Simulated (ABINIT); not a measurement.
# Beyond one shot: BeTe (F-43m), part 2 of 2

Aim: iterate the self-energy on BeTe (F-43m) and follow the gap from cycle to cycle.

ABINIT 10.8.3; LDA and many-body steps on it, plane waves. Known limits of the many-body steps: not at the basis limit; exchange with frozen shells missing; no spin-orbit coupling; coarse k mesh.

So far. Step 11 (QSGW, cycle 3): Against the cycle before, the gap moves by +0.118 eV.

The database entry behind the starting cell differs from later determinations by our own check (an axis about 1.5 % short against later determinations), so it need not match the best structure at ambient conditions.

## 14. QSGW, cycle 4

This step: QSGW on LDA, plane waves, norm-conserving pseudopotentials.

Contents of run.abi:

```
acell 3*1.0 Angstrom
rprim 
  0.000000000000 2.770000000000 2.770000000000
  2.770000000000 0.000000000000 2.770000000000
  2.770000000000 2.770000000000 -0.000000000000
ntypat 2
znucl 4 52
natom 2
typat 1 2
xred 
  0.000000000000 0.000000000000 0.000000000000
  0.250000000000 0.250000000000 0.250000000000
pp_dirpath "pseudos"
pseudos "Be.upf, Te.upf"
ecut 38
ngkpt 4 4 4
nshiftk 1
shiftk 0 0 0
kptopt 1
chksymbreak 0
istwfk *1
occopt 1
irdwfk 1
optdriver 4
nband 27
gwcalctyp 28
ecutsigx 38
symsigma 0
nkptgw 8
kptgw 
  0.0000000000 0.0000000000 0.0000000000
  0.2500000000 0.0000000000 0.0000000000
  0.5000000000 0.0000000000 0.0000000000
  0.2500000000 0.2500000000 0.0000000000
  0.5000000000 0.2500000000 0.0000000000
  -0.2500000000 0.2500000000 0.0000000000
  0.5000000000 0.5000000000 0.0000000000
  -0.2500000000 0.5000000000 0.2500000000
bdgw 
  1 20
  1 20
  1 20
  1 20
  1 20
  1 20
  1 20
  1 20
ecuteps 3.2
irdscr 1
ppmodel 1
irdqps 1
rhoqpmix 0.3
indata_prefix "in"
outdata_prefix "out"
tmpdata_prefix "tmp"
```

On the command line:

```console
$ OMP_NUM_THREADS=1 mpirun -n 4 abinit run.abi > log
```

Run time: 62 s. Hardware: 4 MPI ranks of Arm Neoverse V1, shared host; peak memory 1.4 GiB; 4.2 min of CPU time.

This step gave:

```
quasiparticle gap on the mesh                         : 3.793 eV
gap of the density functional on the mesh             : 1.775 eV
k of the valence top                                  : 0, 0, 0
k of the conduction bottom                            : 0.5, 0.5, 0
least direct quasiparticle gap on the computed points : 6.095 eV
```

Against the cycle before, the gap moves by −0.017 eV.

## 15. Screening, 4×4×4 mesh, 27 bands, screening to 87.1 eV

This step: RPA screening on LDA, plane waves, norm-conserving pseudopotentials.

Contents of run.abi:

```
acell 3*1.0 Angstrom
rprim 
  0.000000000000 2.770000000000 2.770000000000
  2.770000000000 0.000000000000 2.770000000000
  2.770000000000 2.770000000000 -0.000000000000
ntypat 2
znucl 4 52
natom 2
typat 1 2
xred 
  0.000000000000 0.000000000000 0.000000000000
  0.250000000000 0.250000000000 0.250000000000
pp_dirpath "pseudos"
pseudos "Be.upf, Te.upf"
ecut 38
ngkpt 4 4 4
nshiftk 1
shiftk 0 0 0
kptopt 1
chksymbreak 0
istwfk *1
occopt 1
irdwfk 1
optdriver 3
nband 27
ecuteps 3.2
inclvkb 2
awtr 1
symchi 1
gwcalctyp 28
mbpt_sciss 2.315 eV
nqptdm 1
qptdm 
  0 0 0
indata_prefix "in"
outdata_prefix "out"
tmpdata_prefix "tmp"
```

Run time: 2.6 s. Hardware: 4 MPI ranks; peak memory 0.12 GiB.

This step gave:

* ε∞ with local fields, on this mesh, along the program's q direction: 6.811
* the same without local fields: 7.531
* plasma frequency: 25.47 eV
* plane waves in the screening matrix: 65

This screening uses the functional's bands under a rigid shift, the mean opening of the cycle before.

## 16. Screening, 4×4×4 mesh, 27 bands, screening to 87.1 eV

This step: RPA screening on LDA from quasiparticle energies and orbitals, plane waves, norm-conserving pseudopotentials.

Changes to run.abi since step 15:

```diff
@@ -29,7 +29,13 @@
 symchi 1
+irdqps 1
 gwcalctyp 28
-mbpt_sciss 2.315 eV
-nqptdm 1
+nqptdm 7
 qptdm 
-  0 0 0
+  0.2500000000 0.0000000000 0.0000000000
+  0.5000000000 0.0000000000 0.0000000000
+  0.2500000000 0.2500000000 0.0000000000
+  0.5000000000 0.2500000000 0.0000000000
+  -0.2500000000 0.2500000000 0.0000000000
+  0.5000000000 0.5000000000 0.0000000000
+  -0.2500000000 0.5000000000 0.2500000000
 indata_prefix "in"
```

Contents of mrgscr.stdin:

```
2
merged
q0_SCR
out_SCR
1
```

On the command line:

```console
$ OMP_NUM_THREADS=1 mpirun -n 4 abinit run.abi > log; mrgscr < mrgscr.stdin
```

Wall time 4.6 s (4 MPI ranks); peak memory 0.43 GiB; 18 s of CPU time.

This step gave:

* plasma frequency: 25.47 eV
* plane waves in the screening matrix: 65

This screening reads the quasiparticle levels of the cycle before.

## 17. QSGW, cycle 5

This step: QSGW on LDA, plane waves, norm-conserving pseudopotentials.

Changes to run.abi since step 16:

```diff
@@ -23,12 +23,10 @@
 irdwfk 1
-optdriver 3
+optdriver 4
 nband 27
-ecuteps 3.2
-inclvkb 2
-awtr 1
-symchi 1
-irdqps 1
 gwcalctyp 28
-nqptdm 7
-qptdm 
+ecutsigx 38
+symsigma 0
+nkptgw 8
+kptgw 
+  0.0000000000 0.0000000000 0.0000000000
   0.2500000000 0.0000000000 0.0000000000
@@ -40,2 +38,16 @@
   -0.2500000000 0.5000000000 0.2500000000
+bdgw 
+  1 20
+  1 20
+  1 20
+  1 20
+  1 20
+  1 20
+  1 20
+  1 20
+ecuteps 3.2
+irdscr 1
+ppmodel 1
+irdqps 1
+rhoqpmix 0.3
 indata_prefix "in"
```

On the command line:

```console
$ OMP_NUM_THREADS=1 mpirun -n 4 abinit run.abi > log
```

It took 61 s on 4 MPI ranks; peak memory 1.4 GiB; 4.1 min of CPU time.

Numbers from this step:

```yaml
quasiparticle_gap_on_the_mesh: 3.795 eV
gap_of_the_density_functional_on_the_mesh: 1.775 eV
k_of_the_valence_top: 0, 0, 0
k_of_the_conduction_bottom: 0.5, 0.5, 0
least_direct_quasiparticle_gap_on_the_computed_points: 6.048 eV
```

Against the cycle before, the gap moves by +0.002 eV.

## 18. The runs together

Times are wall times on 4 MPI ranks of Arm Neoverse V1, shared host, good to a factor of about two. A run's time includes the screening step that it read.

| run | mesh | bands | screening cutoff (eV) | DFT gap (eV) | gap on the mesh (eV) | direct (eV) | ε∞ used | time |
| --- | --- | --- | --- | --- | --- | --- | --- | --- |
| G0W0 | 4×4×4 | 27 | 87.1 | 1.775 | 3.011 | 5.196 | 9.28 | 8 s |
| QSGW, cycle 1 | 4×4×4 | 27 | 87.1 | 1.775 | 3.323 | 5.643 | 9.28 | 68 s |
| QSGW, cycle 2 | 4×4×4 | 27 | 87.1 | 1.775 | 3.692 | 6.025 | 7.18 | 69 s |
| QSGW, cycle 3 | 4×4×4 | 27 | 87.1 | 1.775 | 3.810 | 6.116 | 6.89 | 69 s |
| QSGW, cycle 4 | 4×4×4 | 27 | 87.1 | 1.775 | 3.793 | 6.095 | 6.81 | 70 s |
| QSGW, cycle 5 | 4×4×4 | 27 | 87.1 | 1.775 | 3.795 | 6.048 | 6.81 | 68 s |

## 19. Summary of results

| Quantity | Value |
| --- | --- |
| G0W0 | 3.011 eV |
| QSGW, cycle 1 | 3.323 eV |
| QSGW, cycle 2 | 3.692 eV |
| QSGW, cycle 3 | 3.810 eV |
| QSGW, cycle 4 | 3.793 eV |
| QSGW, cycle 5 | 3.795 eV |
| known limits | not at the basis limit; exchange with frozen shells missing; no spin-orbit coupling; coarse k mesh |

Only the bands that the input lists are updated; the others, empty or deep, keep the functional's energies or take a rigid shift. QSGW ends at 3.79 eV, +0.78 eV from G0W0, after 5 cycles that took 5.6 min beside the first screening; the last moved the gap by 0.002 eV. Bands and cutoff are finite, so the gap is not at the basis limit. The miss can reach some tenths of an eV and take either sign; the mesh is an error of its own. The 4×4×4 mesh is coarse for this cell, which bears on the long-range parts of exchange and screening. The norm-conserving file of at least one element keeps a d shell over frozen s and p shells of the same row. Exchange with those shells is missing from the self-energy, an error of 0.3 to 0.9 eV in cases checked, whose sign depends on which edge lies on those atoms. In the updated screening the q = 0 part is built from Kohn-Sham bands under a rigid shift, the other q from the quasiparticle levels. The many-body steps are scalar-relativistic: spin-orbit coupling is not in them.

[Paths, hosts, dates, memory and timing lines, banners, echoed tables and standing remarks are left out of the program output.]

[Logs are printed without paths, hosts, clocks, repeated set-up lines and the standing remarks that a program may print on its own settings, such as how far it seeks lower states.]

[Runs of the session that timed out or met a known fault of the program may be left out.]

[Hosts, paths, dates, database ids (printed as entryN), source tags and the programs' standing remarks are cut or masked in the printed files.]

[G0W0 gaps are taken among the corrected bands and points alone; a level outside them can change the order at an edge.]

[Where the unnamed code stands beside ABINIT at settings called matched, ABINIT's density can come from a denser mesh and the files from another edition; pairs whose starting gaps differed by over 0.03 eV were left out, so agreement reads better than it is.]
